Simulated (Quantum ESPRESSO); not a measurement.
# Rb2S (P6_3/mmc): the S K absorption edge, part 3 of 4

What does one-electron theory with a core hole give for the S K edge of Rb2S (P6_3/mmc)?

Quantum ESPRESSO 7.5; X-ray absorption near-edge structure, plane-wave PAW PBEsol, one-electron final states by a Lanczos continued fraction.

So far. Step 2 (The field without a hole): The mesh shows a gap of 0.84 eV, so the hole is first treated in a charged cell, without the excited electron. Step 3 (Spectrum without a core hole, S atom 5): Main maxima below 24 eV (height): 4.1 eV (1.89), 7.1 eV (1.29), 14.5 eV (1.22), 16.8 eV (1.22), 19.2 eV (1.05) and 21.2 eV (1.05). A K edge sees empty p states on the absorber.

## (8) Spectrum with FCH, S atom 5

The Lanczos recursion gives the spectrum without computing empty bands; each polarisation needs a run of its own on the full k mesh. xe0 is set between filled and empty states, and states below it are cut. The file of filecore holds the core orbital, taken from the hole-free data set.

File xspectra.in:

```
&input_xspectra
   calculation='xanes_dipole', edge='K'
   prefix='x', outdir='tmp', xiabs=2, xe0=3.1763
   xonly_plot=.false., x_save_file='xanes.sav'
   xniter=3000, xcheck_conv=20, xerror=0.005
   xcoordcrys=.false., xepsilon(1)=1, xepsilon(2)=0, xepsilon(3)=0
/
&plot
   xnepoint=413, xemin=-10, xemax=45, terminator=.true., cut_occ_states=.true.
   xgamma=0.4
/
&pseudos
   filecore='../S.wfc'
/
&cut_occ
   cut_desmooth=0.1, cut_stepl=0.05, cut_stepu=0.05, cut_ierror=1e-5
/
4 4 3 0 0 0
```

xspectra_1.in, as its differences from xspectra.in of step 8:

```diff
@@ -5,3 +5,3 @@
    xniter=3000, xcheck_conv=20, xerror=0.005
-   xcoordcrys=.false., xepsilon(1)=1, xepsilon(2)=0, xepsilon(3)=0
+   xcoordcrys=.false., xepsilon(1)=0, xepsilon(2)=0, xepsilon(3)=1
 /
```

The run is started by

```bash
> OMP_NUM_THREADS=1 mpirun --oversubscribe --bind-to none -np 4 xspectra.x -nk 4 -in xspectra.in > xspectra.out
```

The log of the run:

```text
     [... banner and references ...]
Reading input_file

     calculation: xanes_dipole

     xepsilon  [cartesian coordinates]:   1.000000   0.000000   0.000000

     xonly_plot: FALSE
        => complete calculation: Lanczos + spectrum plot

     filecore (core-wavefunction file): ../S.wfc

     main plot parameters:
        cut_occ_states: TRUE
        gamma_mode:  constant
        -> using xgamma [eV]:  0.40
        xemin [eV]: -10.00
        xemax [eV]:  45.00
        xnepoint:  413
        xe0 [eV]:   3.176300 (energy zero read in input file)

     WARNING: variable ef_r is obsolete

                      Reading SCF save directory: x.save

     tmp/x.save/

     Exchange-correlation= PBESOL
                           (   1   4  10   8   0   0   0)

     G-vector sticks info

                           Getting the Fermi energy

     From SCF save directory:
        ehomo [eV]:    2.7955 (highest occupied level)
        elumo [eV]:    3.5570 (lowest occupied level)
        ef    [eV]:    2.7955

     -> ef (in eV) will be written in x_save_file

                           Energy zero of the spectrum

     -> ef will NOT be used as energy zero of the spectrum
       (because xe0 read in input file)

     G-vector sticks info

     bravais-lattice index     =            0
     lattice parameter (alat)  =      11.6974  a.u.
     unit-cell volume          =    1874.2779 (a.u.)^3
     number of atoms/cell      =            6
     number of atomic types    =            3
     number of electrons       =        48.00
     number of Kohn-Sham states=           28
     kinetic-energy cutoff     =      44.0000  Ry
     charge density cutoff     =     290.0000  Ry
     Exchange-correlation= PBESOL
                           (   1   4  10   8   0   0   0)

     celldm(1)=  11.697405  celldm(2)=   0.000000  celldm(3)=   0.000000
     celldm(4)=   0.000000  celldm(5)=   0.000000  celldm(6)=   0.000000

     crystal axes: (cart. coord. in units of alat)
               a(1) = (   0.500000  -0.866025   0.000000 )
               a(2) = (  -0.500000  -0.866025   0.000000 )
               a(3) = (   0.000000   0.000000  -1.352181 )

     reciprocal axes: (cart. coord. in units 2 pi/alat)
               b(1) = (  1.000000 -0.577350  0.000000 )
               b(2) = ( -1.000000 -0.577350 -0.000000 )
               b(3) = (  0.000000 -0.000000 -0.739546 )

     PseudoPot. #1 for Rb:     Pseudo is Projector augmented-wave + core cor, Zval =  9.0

     ../pp/S.pbesol-nl-kjpaw-1sch.UPF
     Pseudo is Projector augmented-wave + core cor, Zval =  7.0
     Shape of augmentation charge: PSQ
     Using radial grid of 1151 points,  4 beta functions with:
                l(1) =   0
                l(2) =   0
                l(3) =   1
                l(4) =   1
     Q(r) pseudized with 0 coefficients

     ../pp/S.pbesol-nl-kjpaw.UPF
     Pseudo is Projector augmented-wave + core cor, Zval =  6.0
     Shape of augmentation charge: PSQ
     Using radial grid of 1151 points,  4 beta functions with:
                l(1) =   0
                l(2) =   0
                l(3) =   1
                l(4) =   1
     Q(r) pseudized with 0 coefficients

     atomic species   valence    mass     pseudopotential
     Rb                9.00     1.00000     Rb( 1.00)
     S0                7.00     1.00000     S ( 1.00)
     S                 6.00     1.00000     S ( 1.00)

     12 Sym. Ops. (no inversion) found

   Cartesian axes

     site n.     atom                  positions (alat units)
         1        Rb     tau(   1) = (  -0.0000000  -1.1547005  -0.3380452  )
         2        Rb     tau(   2) = (  -0.0000000  -0.5773503  -1.0141357  )
         3        Rb     tau(   3) = (   0.0000000   0.0000000  -0.6760905  )
         4        Rb     tau(   4) = (   0.0000000   0.0000000   0.0000000  )
         5        S0     tau(   5) = (  -0.0000000  -0.5773503  -0.3380452  )
         6        S      tau(   6) = (  -0.0000000  -1.1547005  -1.0141357  )

     number of k points=    48
[...]
k(    3) = (   0.0000000  -0.0000000  -0.4930307), wk =   0.0416667
        k(    4) = (  -0.2500000  -0.1443376   0.0000000), wk =   0.0416667
        k(    5) = (  -0.2500000  -0.1443376  -0.2465153), wk =   0.0416667
[...]
k(   46) = (  -0.0000000  -0.8660254   0.0000000), wk =   0.0416667
        k(   47) = (  -0.0000000  -0.8660254  -0.2465153), wk =   0.0416667
        k(   48) = (  -0.0000000  -0.8660254  -0.4930307), wk =   0.0416667

     Dense  grid:   156373 G-vectors     FFT dimensions: (  64,  64,  90)

     Smooth grid:    73993 G-vectors     FFT dimensions: (  50,  50,  72)

     The potential is recalculated from file :
     tmp/x.save/charge-density

     Starting wfcs are   40 atomic wfcs
     Checking if some PAW data can be deallocated...

               Reading core wavefunction file for the absorbing atom

     ../S.wfc successfully read

                              Attributing the PAW radii
                     for the absorbing atom [units: Bohr radius]

        PAW proj 1: r_paw(l= 0)= 2.55  (1.5*r_cut)
        PAW proj 2: r_paw(l= 0)= 2.55  (1.5*r_cut)
        PAW proj 3: r_paw(l= 1)= 2.55  (1.5*r_cut)
        PAW proj 4: r_paw(l= 1)= 2.55  (1.5*r_cut)

        NB: The calculation will not necessary use all these r_paw values.
            - For a edge in the electric-dipole approximation,
              only the r_paw(l=1) values are used.
            - For a K edge in the electric-quadrupole approximation,
              only the r_paw(l=2) values are used.

            - For a L2 or L3 edge in the electric-quadrupole approximation,

              all projectors (s, p and d) are used.

                          Starting XANES calculation
                     in the electric dipole approximation

     Method of calculation based on the Lanczos recursion algorithm
        - STEP 1: Construction of a kpoint-dependent Lanczos basis,
          in which the Hamiltonian is tridiagonal (each 'iter'
          corresponds to the calculation of one more Lanczos vector)
        - STEP 2: Calculation of the cross-section as a continued fraction
          averaged over the k-points.

     ... Begin STEP 1 ...

        Radial transition matrix element(s) used in the calculation of the
        initial vector of the Lanczos basis (|tilde{phi}_abs> normalized)
        | For PAW proj. (l=1) #1: radial matrix element =   0.019920229
        | For PAW proj. (l=1) #2: radial matrix element =   0.028227733

NB: the    12 k-point are not all listed below because npool=  4
        |-------------------------------------------------------------
        ! k-point #     1:  ( 0.0000, -0.0000,  0.0000),  0.0417,   1
        |-------------------------------------------------------------
 okvan= T
        |   Norm of the initial Lanczos vector: 0.18780919E-01
        |   Estimated error at iter     20:   1.00569731
        |   Estimated error at iter     40:   0.23582749
        |   Estimated error at iter     60:   0.10578933
        |   Estimated error at iter     80:   0.10138206
        |   Estimated error at iter    100:   0.14635691
[...]
!   => CONVERGED at iter    340 with error=  0.00315469
        |-------------------------------------------------------------
        ! k-point #     2:  ( 0.0000, -0.0000, -0.2465),  0.0417,   1
        |-------------------------------------------------------------
 okvan= T
        |   Norm of the initial Lanczos vector: 0.18780499E-01
[...]
!   => CONVERGED at iter    460 with error=  0.00290515
        |-------------------------------------------------------------
     [... 9 further k-points ...]
        ! k-point #    12:  (-0.7500, -0.4330, -0.4930),  0.0417,   1
        |-------------------------------------------------------------
 okvan= T
        |   Norm of the initial Lanczos vector: 0.18780189E-01
[...]
|   Estimated error at iter    360:   0.01594007
        |   Estimated error at iter    380:   0.00756900
        |   Estimated error at iter    400:   0.00619653
        !   => CONVERGED at iter    420 with error=  0.00397326

     Results of STEP 1 successfully written in x_save_file
     x_save_file name:
     ->  xanes.sav
     x_save_file version:  2

     ... End STEP 1 ...

     ... Begin STEP 2 ...

     The spectrum is calculated using the following parameters:
        xe0 [eV]:    3.1763
        the occupied states are elimintate from the spectrum
        xemin [eV]: -10.00
        xemax [eV]:  45.00
        xnepoint:  413
        constant broadening parameter [eV]:    0.400
        Core level energy [eV]:  -2472.
         (from electron binding energy of neutral atoms in X-ray data booklet)

     Cross-section successfully written in xanes.dat

     ... End STEP 2 ...

                                END JOB XSpectra
```

Wall time 33 s (4 MPI ranks of AMD EPYC 9R45, shared host); peak memory 0.23 GiB.

The S K spectrum, S atom 5, full core hole (charged cell) (energy from the lowest empty level; intensity scaled to a mean of 1 over the first 20 eV; the points at xe0, where the cut of filled states can leave a spike, are interpolated; polarised curves are means over the symmetry-equivalent atoms):

| E (eV) | isotropic | ε ⊥ c | ε ∥ c |
| --- | --- | --- | --- |
| -2.0 | 0.04 | 0.05 | 0.04 |
| -1.5 | 0.05 | 0.06 | 0.04 |
| -1.0 | 0.06 | 0.07 | 0.05 |
| -0.5 | 0.09 | 0.10 | 0.07 |
| 0.0 | 0.13 | 0.15 | 0.09 |
| 0.5 | 0.24 | 0.29 | 0.14 |
| 1.0 | 0.44 | 0.56 | 0.22 |
| 1.5 | 0.71 | 0.88 | 0.36 |
| 2.0 | 0.77 | 0.79 | 0.73 |
| 2.5 | 0.95 | 0.91 | 1.02 |
| 3.0 | 1.11 | 0.95 | 1.42 |
| 3.5 | 1.42 | 1.29 | 1.69 |
| 4.0 | 1.58 | 1.48 | 1.78 |
| 4.5 | 1.41 | 1.42 | 1.38 |
| 5.0 | 1.25 | 1.32 | 1.10 |
| 5.5 | 1.05 | 1.18 | 0.81 |
| 6.0 | 1.19 | 1.51 | 0.53 |
| 6.5 | 1.07 | 1.38 | 0.44 |
| 7.0 | 0.81 | 1.00 | 0.42 |
| 7.5 | 0.59 | 0.68 | 0.42 |
| 8.0 | 0.49 | 0.52 | 0.41 |
| 8.5 | 0.57 | 0.57 | 0.56 |
| 9.0 | 0.67 | 0.60 | 0.81 |
| 9.5 | 0.72 | 0.63 | 0.88 |
| 10.0 | 0.81 | 0.76 | 0.93 |
| 10.5 | 0.81 | 0.79 | 0.86 |
| 11.0 | 0.91 | 0.89 | 0.97 |
| 11.5 | 0.95 | 0.96 | 0.92 |
| 12.0 | 1.02 | 1.03 | 1.00 |
| 12.5 | 1.30 | 1.25 | 1.39 |
| 13.0 | 1.43 | 1.24 | 1.80 |
| 13.5 | 1.48 | 1.29 | 1.85 |
| 14.0 | 1.39 | 1.32 | 1.52 |
| 14.5 | 1.24 | 1.21 | 1.31 |
| 15.0 | 1.14 | 1.08 | 1.25 |
| 15.5 | 1.14 | 1.13 | 1.18 |
| 16.0 | 1.13 | 1.13 | 1.14 |
| 16.5 | 1.28 | 1.29 | 1.26 |
| 17.0 | 1.17 | 1.25 | 1.01 |
| 17.5 | 0.94 | 1.04 | 0.74 |
| 18.0 | 0.99 | 1.07 | 0.82 |
| 18.5 | 1.09 | 1.19 | 0.91 |
| 19.0 | 1.18 | 1.26 | 1.03 |
| 19.5 | 1.08 | 1.15 | 0.94 |
| 20.0 | 0.98 | 0.98 | 0.99 |
| 20.5 | 1.03 | 0.97 | 1.14 |
| 21.0 | 1.13 | 1.02 | 1.35 |
| 21.5 | 1.09 | 1.00 | 1.26 |
| 22.0 | 0.88 | 0.89 | 0.85 |
| 22.5 | 0.87 | 0.96 | 0.70 |
| 23.0 | 1.01 | 1.06 | 0.91 |
| 23.5 | 1.20 | 1.27 | 1.05 |
| 24.0 | 1.54 | 1.49 | 1.65 |
| 24.5 | 1.34 | 1.19 | 1.62 |
| 25.0 | 1.22 | 1.21 | 1.23 |
| 25.5 | 1.07 | 1.04 | 1.12 |
| 26.0 | 1.04 | 0.95 | 1.23 |
| 26.5 | 1.11 | 1.03 | 1.27 |
| 27.0 | 1.23 | 1.24 | 1.20 |
| 27.5 | 1.22 | 1.20 | 1.26 |
| 28.0 | 1.07 | 1.13 | 0.95 |
| 28.5 | 1.06 | 1.14 | 0.90 |
| 29.0 | 1.03 | 1.11 | 0.88 |
| 29.5 | 0.99 | 1.01 | 0.94 |
| 30.0 | 0.92 | 0.88 | 1.01 |
| 30.5 | 0.93 | 0.87 | 1.06 |
| 31.0 | 0.97 | 0.95 | 0.99 |
| 31.5 | 0.97 | 1.03 | 0.86 |
| 32.0 | 1.00 | 1.06 | 0.89 |

Main maxima below 24 eV (height): 3.9 eV (1.61), 6.0 eV (1.19), 13.4 eV (1.48), 15.3 eV (1.17), 16.6 eV (1.29) and 18.9 eV (1.19). 

The hole costs E(hole) − E(ground) = 2473.65 eV, and the lowest empty level of the hole cell lies at 3.56 eV, which puts the zero at 2477.21 eV. One term is added: -16.94 eV, since the hole is spin-paired here and a spin-polarised one costs that much less in the free atom (computed apart). The photon energy is then 2460.27 eV. The functional and the charged cell's background leave an error in such absolute values: in the free atom PBEsol prices this hole 4.4 eV below PBE (computed apart), and PBE is itself good to a few eV.

## (9) Another broadening

The final state's lifetime shortens with energy, so measured features broaden above the edge; the saved Lanczos coefficients are redrawn with a width that grows.

File xspectra_plot.in:

```
&input_xspectra
   calculation='xanes_dipole', edge='K'
   prefix='x', outdir='tmp', xiabs=2, xe0=3.1763
   xonly_plot=.true., x_save_file='xanes.sav'
   xniter=3000, xcheck_conv=20, xerror=0.005
   xcoordcrys=.false., xepsilon(1)=1, xepsilon(2)=0, xepsilon(3)=0
/
&plot
   xnepoint=413, xemin=-10, xemax=45, terminator=.true., cut_occ_states=.true.
   gamma_mode='variable', gamma_energy(1)=4, gamma_energy(2)=25, gamma_value(1)=0.3, gamma_value(2)=2.5
/
&pseudos
   filecore='../S.wfc'
/
&cut_occ
   cut_desmooth=0.1, cut_stepl=0.05, cut_stepu=0.05, cut_ierror=1e-5
/
4 4 3 0 0 0
```

The run is started by

```bash
> OMP_NUM_THREADS=1 xspectra.x -in xspectra_plot.in > xspectra_plot.out
```

The log of the run:

```text
     [... banner and references ...]
Reading input_file
     -------------------------------------------------------------------------

     calculation: xanes_dipole

     xonly_plot: TRUE
        => only the spectrum plot

     main plot parameters:
        cut_occ_states: TRUE
        gamma_mode:  variable
        -> first, constant up to point ( 4.00, 0.30) [eV]
        -> then, linear up to point (25.00, 2.50) [eV]
        -> finally, constant up to xemax
        xemin [eV]: -10.00
        xemax [eV]:  45.00
        xnepoint:  413
[...]
xemin [eV]: -10.00
        xemax [eV]:  45.00
        xnepoint:  413
        energy-dependent broadening parameter:
         -> first, constant up to point ( 4.00, 0.30) [eV]
         -> then, linear up to point (25.00, 2.50) [eV]
         -> finally, constant up to xemax
        Core level energy [eV]:  -2472.
         (from electron binding energy of neutral atoms in X-ray data booklet)

     Cross-section successfully written in xanes.dat

     -------------------------------------------------------------------------
                                END JOB XSpectra
     -------------------------------------------------------------------------
[key lines of the parts left out:]
Fermi level [eV]:   2.7955
```

Run time: 1.9 s. Hardware: 1 MPI rank; peak memory 0.05 GiB.

With a Lorentzian half width 0.3 eV up to 4 eV, rising linearly to 2.5 eV at 25 eV (counted from xe0, 0.4 eV below the zero used here), the maxima are 1.6 eV (0.81), 3.8 eV (1.76), 6.0 eV (1.14) and 13.5 eV (1.24).

## (10) Spectrum with FCH, other settings, S atom 5

Another set-up is tried: terminator from yes to no and limit of Lanczos steps from 3000 to 60.

File xspectra.in:

```
&input_xspectra
   calculation='xanes_dipole', edge='K'
   prefix='x', outdir='tmp', xiabs=2, xe0=3.1763
   xonly_plot=.false., x_save_file='xanes.sav'
   xniter=60, xcheck_conv=20, xerror=0.005
   xcoordcrys=.false., xepsilon(1)=1, xepsilon(2)=0, xepsilon(3)=0
/
&plot
   xnepoint=413, xemin=-10, xemax=45, terminator=.false., cut_occ_states=.true.
   xgamma=0.4
/
&pseudos
   filecore='../S.wfc'
/
&cut_occ
   cut_desmooth=0.1, cut_stepl=0.05, cut_stepu=0.05, cut_ierror=1e-5
/
4 4 3 0 0 0
```

The run is started by

```bash
> OMP_NUM_THREADS=1 mpirun --oversubscribe --bind-to none -np 4 xspectra.x -nk 4 -in xspectra.in > xspectra.out
```

The log of the run:

```text
     [... banner and references ...]
Reading input_file

     calculation: xanes_dipole

     xepsilon  [cartesian coordinates]:   1.000000   0.000000   0.000000

     xonly_plot: FALSE
        => complete calculation: Lanczos + spectrum plot

     filecore (core-wavefunction file): ../S.wfc

     main plot parameters:
        cut_occ_states: TRUE
        gamma_mode:  constant
        -> using xgamma [eV]:  0.40
        xemin [eV]: -10.00
        xemax [eV]:  45.00
        xnepoint:  413
        xe0 [eV]:   3.176300 (energy zero read in input file)

[...]
Results of STEP 1 successfully written in x_save_file
     x_save_file name:
     ->  xanes.sav
     x_save_file version:  2

     ... End STEP 1 ...

     ... Begin STEP 2 ...

     The spectrum is calculated using the following parameters:
        xe0 [eV]:    3.1763
        the occupied states are elimintate from the spectrum
        xemin [eV]: -10.00
        xemax [eV]:  45.00
        xnepoint:  413
        constant broadening parameter [eV]:    0.400
        Core level energy [eV]:  -2472.
         (from electron binding energy of neutral atoms in X-ray data booklet)

     Cross-section successfully written in xanes.dat

     ... End STEP 2 ...

                                END JOB XSpectra
```

The job ended after 9.7 s (4 MPI ranks; peak memory 0.23 GiB).

The run stopped without converging, so none of its numbers is a property of the system.

The fault put into the input: a short continued fraction without a terminator.

The first core-hole run, which has the sound setting, is the one that is kept.

## (11) Cell without a hole, the energy reference

The mesh changes for the next run, so it gets a reference energy of its own.

File scf.in:

```
&control
   calculation='scf', prefix='x', pseudo_dir='../pp', outdir='tmp', tprnfor=.true.
/
&system
   ibrav=0, nat=6, ntyp=2, nbnd=28
   ecutwfc=44, ecutrho=290
   occupations='fixed'
/
&electrons
   conv_thr=6.0e-08, electron_maxstep=120
   mixing_beta=0.5
/
ATOMIC_SPECIES
Rb 1.0 Rb.pbesol-spn-kjpaw.UPF
S 1.0 S.pbesol-nl-kjpaw.UPF
CELL_PARAMETERS angstrom
  3.09500000 -5.36069725 0.00000000
  -3.09500000 -5.36069725 0.00000000
  0.00000000 0.00000000 -8.37000000
ATOMIC_POSITIONS crystal
Rb   0.66666667 0.66666667 0.25000000
Rb   0.33333333 0.33333333 0.75000000
Rb   0.00000000 0.00000000 0.50000000
Rb   0.00000000 0.00000000 0.00000000
S    0.33333333 0.33333333 0.25000000
S    0.66666667 0.66666667 0.75000000
K_POINTS automatic
2 2 2 0 0 0
```

The run is started by

```bash
> OMP_NUM_THREADS=1 mpirun --oversubscribe --bind-to none -np 4 pw.x -nk 2 -in scf.in > scf.out
```

The log of the run:

```text
     [... banner and references ...]
[banner, memory and clock lines left out]
using ibrav=0 with symmetry is DISCOURAGED, use correct ibrav instead

     bravais-lattice index     =            0
     lattice parameter (alat)  =      11.6974  a.u.
     unit-cell volume          =    1874.2779 (a.u.)^3
     number of atoms/cell      =            6
     number of atomic types    =            2
     number of electrons       =        48.00
     number of Kohn-Sham states=           28
[...]
atom    1 type  1   force =     0.00000000   -0.00000000    0.00000000
     atom    2 type  1   force =    -0.00000000    0.00000000    0.00000000
     atom    3 type  1   force =     0.00000000    0.00000000    0.00000000
     atom    4 type  1   force =     0.00000000   -0.00000000    0.00000000
     atom    5 type  2   force =     0.00000000   -0.00000000   -0.00000000
     atom    6 type  2   force =     0.00000000    0.00000000    0.00000000

     Total force =     0.000000     Total SCF correction =     0.000000

     XML data file, charge density, pseudopotentials, collected wavefunctions
[key lines of the parts left out:]
!    total energy              =   -1074.94677652 Ry
convergence has been achieved in  10 iterations
```

Elapsed: 7.6 s, on 4 MPI ranks; peak memory 0.23 GiB; 30 s of CPU time.

Reference energy: -345987.791 eV with the cores included.

[end of part 3 of 4]

[Banner, clock and machine lines of the logs are left out without a mark of their own.]

[Logs are printed without paths, hosts, clocks, repeated set-up lines and the standing remarks that a program may print on its own settings, such as how far it seeks lower states.]

[Hosts, paths, dates, database ids (printed as entryN), source tags and the programs' standing remarks are cut or masked in the printed files.]

[Lists of maxima count a maximum above −3 eV only where it reaches 4 % of the highest in the window and stands out from its surroundings by 2 % of it (1.5 % where it reaches 55 %); shoulders and weaker maxima are passed over, and of the rest the first, up to two pre-edge ones and the few strongest are named.]
